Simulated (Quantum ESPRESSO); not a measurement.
# The valence band of KPF6 as photoemission sees it, part 11 of 14

Aim: the valence spectrum of KPF6 from He I to hard X-rays, and which orbitals make each feature.

Quantum ESPRESSO 7.5; DFT, LDA, plane waves, ultrasoft GBRV pseudopotentials, scalar-relativistic.

So far. Step 6 (A coarser DOS mesh: self-consistent run): The run ends at a pressure of -2.11 GPa, with forces up to 0.058 eV/Å. Step 9 (Another volume: self-consistent run): The run ends at a pressure of 7.92 GPa, with forces up to 1.8 eV/Å.

### 12. Another volume: bands

The bands are solved at chosen points on the fixed potential.

The input, bands.in:

```
&control
  calculation = 'bands'
  prefix = 'pes'
  outdir = './tmp'
  pseudo_dir = './pp'
  verbosity = 'high'
/
&system
  ibrav = 0
  nat = 8
  ntyp = 3
  ecutwfc = 40.0
  ecutrho = 200.0
  occupations = 'smearing'
  nbnd = 48
  smearing = 'fd'
  degauss = 0.00147
/
&electrons
  conv_thr = 4.8e-08
  mixing_beta = 0.5
  electron_maxstep = 120
  diago_full_acc = .true.
/
ATOMIC_SPECIES
K 39.0983 k_lda_v1.4.uspp.F.UPF
P 30.9738 p_lda_v1.5.uspp.F.UPF
F 18.9984 f_lda_v1.4.uspp.F.UPF
CELL_PARAMETERS angstrom
 2.502844912 1.445018184 4.542014924
 -2.502844912 1.445018184 4.542014924
 0.000000000 -2.890036368 4.542014924
ATOMIC_POSITIONS crystal
K 0.500000000 0.500000000 0.500000000
P 0.000000000 0.000000000 0.000000000
F 0.081337980 0.637054720 0.081337980
F 0.081337980 0.081337980 0.637054720
F 0.637054720 0.081337980 0.081337980
F 0.362945280 0.918662020 0.918662020
F 0.918662020 0.918662020 0.362945280
F 0.918662020 0.362945280 0.918662020
K_POINTS crystal
87
 0.00000000 0.00000000 0.00000000 1
 0.04166667 0.04166667 0.04166667 1
 0.08333333 0.08333333 0.08333333 1
 0.12500000 0.12500000 0.12500000 1
 0.16666667 0.16666667 0.16666667 1
 0.20833333 0.20833333 0.20833333 1
 ! [... 79 more points ...]
 0.04166667 0.00000000 0.04166667 1
 0.00000000 0.00000000 0.00000000 1
```

Command:

```bash
OMP_NUM_THREADS=1 mpirun -n 4 pw.x -nk 4 -in bands.in > bands.out
```

The log of the run:

```text
[banner, memory and clock lines left out]
Program PWSCF v.7.5 starts

          URL

     Atomic positions and unit cell read from directory:
     ./tmp/pes.save/

     Message from routine setup:
     using ibrav=0 with symmetry is DISCOURAGED, use correct ibrav instead

     G-vector sticks info

     bravais-lattice index     =            0
     lattice parameter (alat)  =      10.1734  a.u.
     unit-cell volume          =     665.1256 (a.u.)^3
     number of atoms/cell      =            8
     number of atomic types    =            3
     number of electrons       =        56.00
     number of Kohn-Sham states=           48
     kinetic-energy cutoff     =      40.0000  Ry
     charge density cutoff     =     200.0000  Ry
     Exchange-correlation=  SLA  PZ   NOGX NOGC
                           (   1   1   0   0   0   0   0)

     celldm(1)=  10.173365  celldm(2)=   0.000000  celldm(3)=   0.000000
     celldm(4)=   0.000000  celldm(5)=   0.000000  celldm(6)=   0.000000

     crystal axes: (cart. coord. in units of alat)
               a(1) = (   0.464909   0.268415   0.843690 )
               a(2) = (  -0.464909   0.268415   0.843690 )
               a(3) = (   0.000000  -0.536831   0.843690 )

     reciprocal axes: (cart. coord. in units 2 pi/alat)
               b(1) = (  1.075479  0.620928  0.395090 )
               b(2) = ( -1.075479  0.620928  0.395090 )
               b(3) = ( -0.000000 -1.241856  0.395090 )

     PseudoPot. # 1 for K  read from file:
     ./pp/k_lda_v1.4.uspp.F.UPF
     Pseudo is Ultrasoft + core correction, Zval =  9.0
     Generated by new atomic code, or converted to UPF format
     Using radial grid of  841 points,  6 beta functions with:
                l(1) =   0
                l(2) =   0
                l(3) =   1
                l(4) =   1
                l(5) =   2
                l(6) =   2
     Q(r) pseudized with  6 coefficients,  rinner =    1.500   1.500   1.500
                                                       1.500   1.500

     PseudoPot. # 2 for P  read from file:
     ./pp/p_lda_v1.5.uspp.F.UPF
     Pseudo is Ultrasoft + core correction, Zval =  5.0
     Generated by new atomic code, or converted to UPF format
     Using radial grid of  903 points,  6 beta functions with:
                l(1) =   0
                l(2) =   0
                l(3) =   1
                l(4) =   1
                l(5) =   2
                l(6) =   2
     Q(r) pseudized with  8 coefficients,  rinner =    1.300   1.300   1.300
                                                       1.300   1.300

     PseudoPot. # 3 for F  read from file:
     ./pp/f_lda_v1.4.uspp.F.UPF
     Pseudo is Ultrasoft, Zval =  7.0
     Generated by new atomic code, or converted to UPF format
     Using radial grid of  799 points,  4 beta functions with:
                l(1) =   0
                l(2) =   0
                l(3) =   1
                l(4) =   1
     Q(r) pseudized with  8 coefficients,  rinner =    0.950   0.950   0.950

     atomic species   valence    mass     pseudopotential
     K                 9.00    39.09830     K ( 1.00)
     P                 5.00    30.97380     P ( 1.00)
     F                 7.00    18.99840     F ( 1.00)

     12 Sym. Ops., with inversion, found

                                    s                        frac. trans.

      isym =  1     identity

 cryst.   s( 1) = (     1          0          0      )
                  (     0          1          0      )
                  (     0          0          1      )

 cart.    s( 1) = (  1.0000000  0.0000000 -0.0000000 )
                  (  0.0000000  1.0000000 -0.0000000 )
                  (  0.0000000 -0.0000000  1.0000000 )

      isym =  2     180 deg rotation - cart. axis [1,0,0]

 cryst.   s( 2) = (     0         -1          0      )
                  (    -1          0          0      )
                  (     0          0         -1      )

 cart.    s( 2) = (  1.0000000 -0.0000000  0.0000000 )
                  (  0.0000000 -1.0000000  0.0000000 )
                  (  0.0000000  0.0000000 -1.0000000 )

      isym =  3     120 deg rotation - cryst. axis [0,0,1]

 cryst.   s( 3) = (     0          1          0      )
                  (     0          0          1      )
                  (     1          0          0      )

 cart.    s( 3) = ( -0.5000000 -0.8660254 -0.0000000 )
                  (  0.8660254 -0.5000000 -0.0000000 )
                  (  0.0000000  0.0000000  1.0000000 )

      isym =  4     120 deg rotation - cryst. axis [0,0,-1]

 cryst.   s( 4) = (     0          0          1      )
                  (     1          0          0      )
                  (     0          1          0      )

 cart.    s( 4) = ( -0.5000000  0.8660254 -0.0000000 )
                  ( -0.8660254 -0.5000000 -0.0000000 )
                  ( -0.0000000 -0.0000000  1.0000000 )

      isym =  5     180 deg rotation - cryst. axis [0,1,0]

 cryst.   s( 5) = (    -1          0          0      )
[...]
cart.    s( 5) = ( -0.5000000 -0.8660254  0.0000000 )
[...]
isym =  6     180 deg rotation - cryst. axis [1,1,0]

 cryst.   s( 6) = (     0          0         -1      )
[...]
cart.    s( 6) = ( -0.5000000  0.8660254  0.0000000 )
[...]
isym =  7     inversion

 cryst.   s( 7) = (    -1          0          0      )
[...]
cart.    s( 7) = ( -1.0000000 -0.0000000  0.0000000 )
[...]
isym =  8     inv. 180 deg rotation - cart. axis [1,0,0]

 cryst.   s( 8) = (     0          1          0      )
[...]
cart.    s( 8) = ( -1.0000000  0.0000000 -0.0000000 )
[...]
isym =  9     inv. 120 deg rotation - cryst. axis [0,0,1]

 cryst.   s( 9) = (     0         -1          0      )
[...]
cart.    s( 9) = (  0.5000000  0.8660254  0.0000000 )
[...]
isym = 10     inv. 120 deg rotation - cryst. axis [0,0,-1]

 cryst.   s(10) = (     0          0         -1      )
[...]
cart.    s(10) = (  0.5000000 -0.8660254  0.0000000 )
[...]
isym = 11     inv. 180 deg rotation - cryst. axis [0,1,0]

 cryst.   s(11) = (     1          0          0      )
                  (     0          0          1      )
                  (     0          1          0      )

 cart.    s(11) = (  0.5000000  0.8660254 -0.0000000 )
                  (  0.8660254 -0.5000000 -0.0000000 )
                  (  0.0000000 -0.0000000  1.0000000 )

      isym = 12     inv. 180 deg rotation - cryst. axis [1,1,0]

 cryst.   s(12) = (     0          0          1      )
[...]
Dense  grid:    31731 G-vectors     FFT dimensions: (  45,  45,  45)

     Smooth grid:    22649 G-vectors     FFT dimensions: (  45,  45,  45)

     Dynamical RAM for                 wfc:       2.08 MB

     Dynamical RAM for     wfc (w. buffer):       2.08 MB

     Dynamical RAM for           str. fact:       1.45 MB

     Dynamical RAM for           local pot:       0.00 MB

     Dynamical RAM for          nlocal pot:       3.64 MB

     Dynamical RAM for                qrad:       3.41 MB

     Dynamical RAM for          rho,v,vnew:       3.54 MB

     Dynamical RAM for           G-vectors:       1.99 MB

     Dynamical RAM for          h,s,v(r/c):       0.42 MB

     Dynamical RAM for          <psi|beta>:       0.06 MB

     Dynamical RAM for                 psi:       4.16 MB

     Dynamical RAM for                hpsi:       4.16 MB

     Dynamical RAM for                spsi:       4.16 MB

     Dynamical RAM for      wfcinit/wfcrot:       4.21 MB

     Dynamical RAM for           addusdens:      23.60 MB

     The potential is recalculated from file :
     ./tmp/pes.save/charge-density

     Starting wfcs are   36 randomized atomic wfcs +   12 random wfcs

     Band Structure Calculation
     Davidson diagonalization with overlap

     Computing kpt #:     1  of    22 on this pool

     Computing kpt #:     2  of    22 on this pool

     Computing kpt #:     3  of    22 on this pool

     Computing kpt #:     4  of    22 on this pool

     Computing kpt #:     5  of    22 on this pool

     Computing kpt #:     6  of    22 on this pool

     Computing kpt #:     7  of    22 on this pool

     Computing kpt #:     8  of    22 on this pool

     Computing kpt #:     9  of    22 on this pool

     Computing kpt #:    10  of    22 on this pool

     Computing kpt #:    11  of    22 on this pool

     Computing kpt #:    12  of    22 on this pool

     Computing kpt #:    13  of    22 on this pool

     Computing kpt #:    14  of    22 on this pool

     Computing kpt #:    15  of    22 on this pool

     Computing kpt #:    16  of    22 on this pool

     Computing kpt #:    17  of    22 on this pool

     Computing kpt #:    18  of    22 on this pool

     Computing kpt #:    19  of    22 on this pool

     Computing kpt #:    20  of    22 on this pool

     Computing kpt #:    21  of    22 on this pool

     Computing kpt #:    22  of    22 on this pool

     ethr =  8.57E-11,  avg # of iterations = 66.5

     End of band structure calculation

          k = 0.0000 0.0000 0.0000 (  2861 PWs)   bands (ev):

   -24.0605 -23.0997 -20.5891 -20.4839 -20.4839 -19.4558 -19.4558  -7.7568
    -7.7568  -7.7177  -7.4749  -4.8181  -4.2577  -4.2577  -3.1218  -2.9940
    -2.9940  -1.8376  -1.8376  -0.3173  -0.3173  -0.1229  -0.0543   0.0523
     0.0523   0.8711   0.8711   0.9865   9.0233  11.7429  13.2730  13.2730
    13.7601  13.9894  13.9894  14.4302  14.9719  16.1409  16.1409  17.0899
    18.1402  18.1402  18.4557  19.3857  19.5439  19.5439  19.8733  19.8733

          k =-0.0000-0.0000 0.0494 (  2855 PWs)   bands (ev):

   -24.0598 -23.0998 -20.5905 -20.4851 -20.4851 -19.4543 -19.4543  -7.7571
    -7.7571  -7.7241  -7.4631  -4.8180  -4.2649  -4.2649  -3.1176  -2.9911
    -2.9911  -1.8309  -1.8309  -0.3209  -0.3209  -0.1218  -0.0704   0.0518
     0.0518   0.8751   0.8751   0.9853   9.0456  11.7405  13.2693  13.2693
    13.7117  13.9886  13.9886  14.4448  14.9770  16.1474  16.1474  17.0777
    18.1310  18.1310  18.4761  19.3842  19.5431  19.5431  19.8563  19.8563

          k = 0.0000-0.0000 0.0988 (  2852 PWs)   bands (ev):

   -24.0577 -23.1003 -20.5944 -20.4885 -20.4885 -19.4499 -19.4499  -7.7583
    -7.7583  -7.7404  -7.4312  -4.8176  -4.2859  -4.2859  -3.1050  -2.9826
    -2.9826  -1.8114  -1.8114  -0.3315  -0.3315  -0.1186  -0.1179   0.0504
     0.0504   0.8868   0.8868   0.9814   9.1115  11.7340  13.2582  13.2582
[...]
k =-0.0000 0.0000 0.1482 (  2861 PWs)   bands (ev):

[...]
k = 0.0000 0.0000 0.1975 (  2873 PWs)   bands (ev):

[...]
k =-0.0000 0.0000 0.2469 (  2858 PWs)   bands (ev):

[...]
k =-0.0000 0.0000 0.2963 (  2846 PWs)   bands (ev):

[...]
k = 0.0000 0.0000 0.3457 (  2861 PWs)   bands (ev):

[...]
k =-0.0000 0.0000 0.3951 (  2873 PWs)   bands (ev):

[...]
k =-0.0000 0.0000 0.4445 (  2874 PWs)   bands (ev):

[...]
k = 0.0000 0.0000 0.4939 (  2868 PWs)   bands (ev):

[...]
k =-0.0000-0.0000 0.5432 (  2853 PWs)   bands (ev):

[...]
k =-0.0000 0.0000 0.5926 (  2850 PWs)   bands (ev):

[...]
k = 0.0477 0.0000 0.5926 (  2866 PWs)   bands (ev):

[...]
k = 0.0953 0.0000 0.5926 (  2862 PWs)   bands (ev):

[...]
k = 0.1430 0.0000 0.5926 (  2860 PWs)   bands (ev):

[...]
k = 0.1906 0.0000 0.5926 (  2864 PWs)   bands (ev):

[...]
k = 0.2383 0.0000 0.5926 (  2860 PWs)   bands (ev):

[...]
k = 0.2859 0.0000 0.5926 (  2852 PWs)   bands (ev):

[...]
k = 0.3336 0.0000 0.5926 (  2844 PWs)   bands (ev):

[...]
k = 0.3812 0.0000 0.5926 (  2834 PWs)   bands (ev):

[...]
k = 0.4289 0.0000 0.5926 (  2838 PWs)   bands (ev):

[...]
k = 0.4765 0.0000 0.5926 (  2828 PWs)   bands (ev):

[...]
k = 0.5242 0.0000 0.5926 (  2836 PWs)   bands (ev):

[...]
k = 0.5718 0.0000 0.5926 (  2822 PWs)   bands (ev):

[...]
k = 0.7896-0.1257 0.1975 (  2822 PWs)   bands (ev):

[...]
k = 0.7686-0.0893 0.1975 (  2826 PWs)   bands (ev):

[...]
k = 0.7476-0.0530 0.1975 (  2826 PWs)   bands (ev):

[...]
k = 0.7266-0.0167 0.1975 (  2836 PWs)   bands (ev):

[...]
k = 0.0448 0.0259 0.0165 (  2853 PWs)   bands (ev):

[...]
k = 0.0000 0.0000 0.0000 (  2861 PWs)   bands (ev):

[...]
k = 0.0658-0.0000-0.0000 (  2851 PWs)   bands (ev):

[...]
k = 0.1316-0.0000-0.0000 (  2859 PWs)   bands (ev):

[...]
k = 0.1974 0.0000 0.0000 (  2849 PWs)   bands (ev):

[...]
k = 0.2632 0.0000 0.0000 (  2851 PWs)   bands (ev):

[...]
k = 0.3290 0.0000-0.0000 (  2831 PWs)   bands (ev):

[...]
k = 0.3948 0.0000 0.0000 (  2825 PWs)   bands (ev):

[...]
k = 0.4606-0.0000-0.0000 (  2837 PWs)   bands (ev):

[...]
k = 0.5264 0.0000 0.0000 (  2832 PWs)   bands (ev):

[...]
k = 0.5922 0.0000-0.0000 (  2842 PWs)   bands (ev):

[...]
k = 0.6580 0.0000 0.0000 (  2848 PWs)   bands (ev):

[...]
k = 0.7238 0.0000-0.0000 (  2844 PWs)   bands (ev):

[...]
13.3087  13.4595  13.4657  14.2825  15.0993  15.3145  16.9406  16.9954
    17.4880  18.2937  18.7529  19.3265  19.6640  19.9725  20.0900  21.5667

          k = 0.7896 0.0000 0.0000 (  2844 PWs)   bands (ev):

   -24.0070 -23.0649 -20.6256 -20.5915 -20.5364 -19.4901 -19.4143  -7.7939
    -7.7763  -7.7139  -6.7779  -4.5709  -4.5047  -4.1868  -2.8951  -2.6762
    -2.6190  -2.0151  -1.7440  -0.6613  -0.6265  -0.5470  -0.4493  -0.3128
    -0.1449   0.6094   0.6776   0.9314  11.9368  12.1746  12.7174  12.8357
    13.2961  13.4535  13.5358  14.1599  15.0625  15.2309  16.9608  17.0414
    17.5606  18.2660  18.8015  19.2036  19.6780  19.9928  20.0701  21.2540

          k = 0.6807-0.0628 0.3951 (  2844 PWs)   bands (ev):

[... further rows ...]
```

The job ended after 97 s (4 MPI ranks of Intel Xeon Platinum 8375C at 2.90GHz (Ice Lake), shared host).

This step gave:

```yaml
gap_on_the_path: 7.928 eV
least_direct_gap_on_the_path: 8.037 eV
```

Electronic bands along the path, in eV, zero at the valence-band maximum; v1 is the highest filled band, c1 the lowest empty one:

```tsv
point	v4	v3	v2	v1
Γ	-1.04	-0.22	-0.22	-0.11
halfway	-1.05	-0.15	-0.11	-0.11
T	-1.06	-0.19	0.00	0.00
halfway	-1.15	-0.32	-0.15	-0.03
H2	-1.31	-0.48	-0.35	-0.15
jump to H0	-1.31	-0.48	-0.35	-0.15
halfway	-1.25	-0.48	-0.30	-0.29
L	-1.05	-0.49	-0.38	-0.18
halfway	-1.07	-0.32	-0.31	-0.18
Γ	-1.04	-0.22	-0.22	-0.11
halfway	-1.17	-0.42	-0.26	-0.24
S0	-1.24	-0.49	-0.42	-0.16
jump to S2	-1.24	-0.49	-0.42	-0.16
halfway	-1.18	-0.49	-0.47	-0.07
F	-1.07	-0.50	-0.49	-0.03
halfway	-1.08	-0.35	-0.30	-0.11
Γ	-1.04	-0.22	-0.22	-0.11
```

Side by side:

```tsv
quantity	this run	base run	difference
gap on the path (eV)	7.9279	7.2883	0.640
least direct gap on the path (eV)	8.0368	7.3873	0.649
```

The two runs differ clearly in the least direct gap on the path: 8.04 eV against 7.39 eV.

(Continued in part 12 of 14.)

[Logs are printed without paths, hosts, clocks, repeated set-up lines and the standing remarks that a program may print on its own settings, such as how far it seeks lower states.]

[Hosts, paths, dates, database ids (printed as entryN), source tags and the programs' standing remarks are cut or masked in the printed files.]

[Maps of the electrostatic potential energy from the unnamed code leave out the sawtooth potential of an applied field or a dipole correction, so their vacuum need not be flat; work functions include it.]

[Peak lists hold at most the 14 tallest peaks of each spectrum; further lines can be left out.]
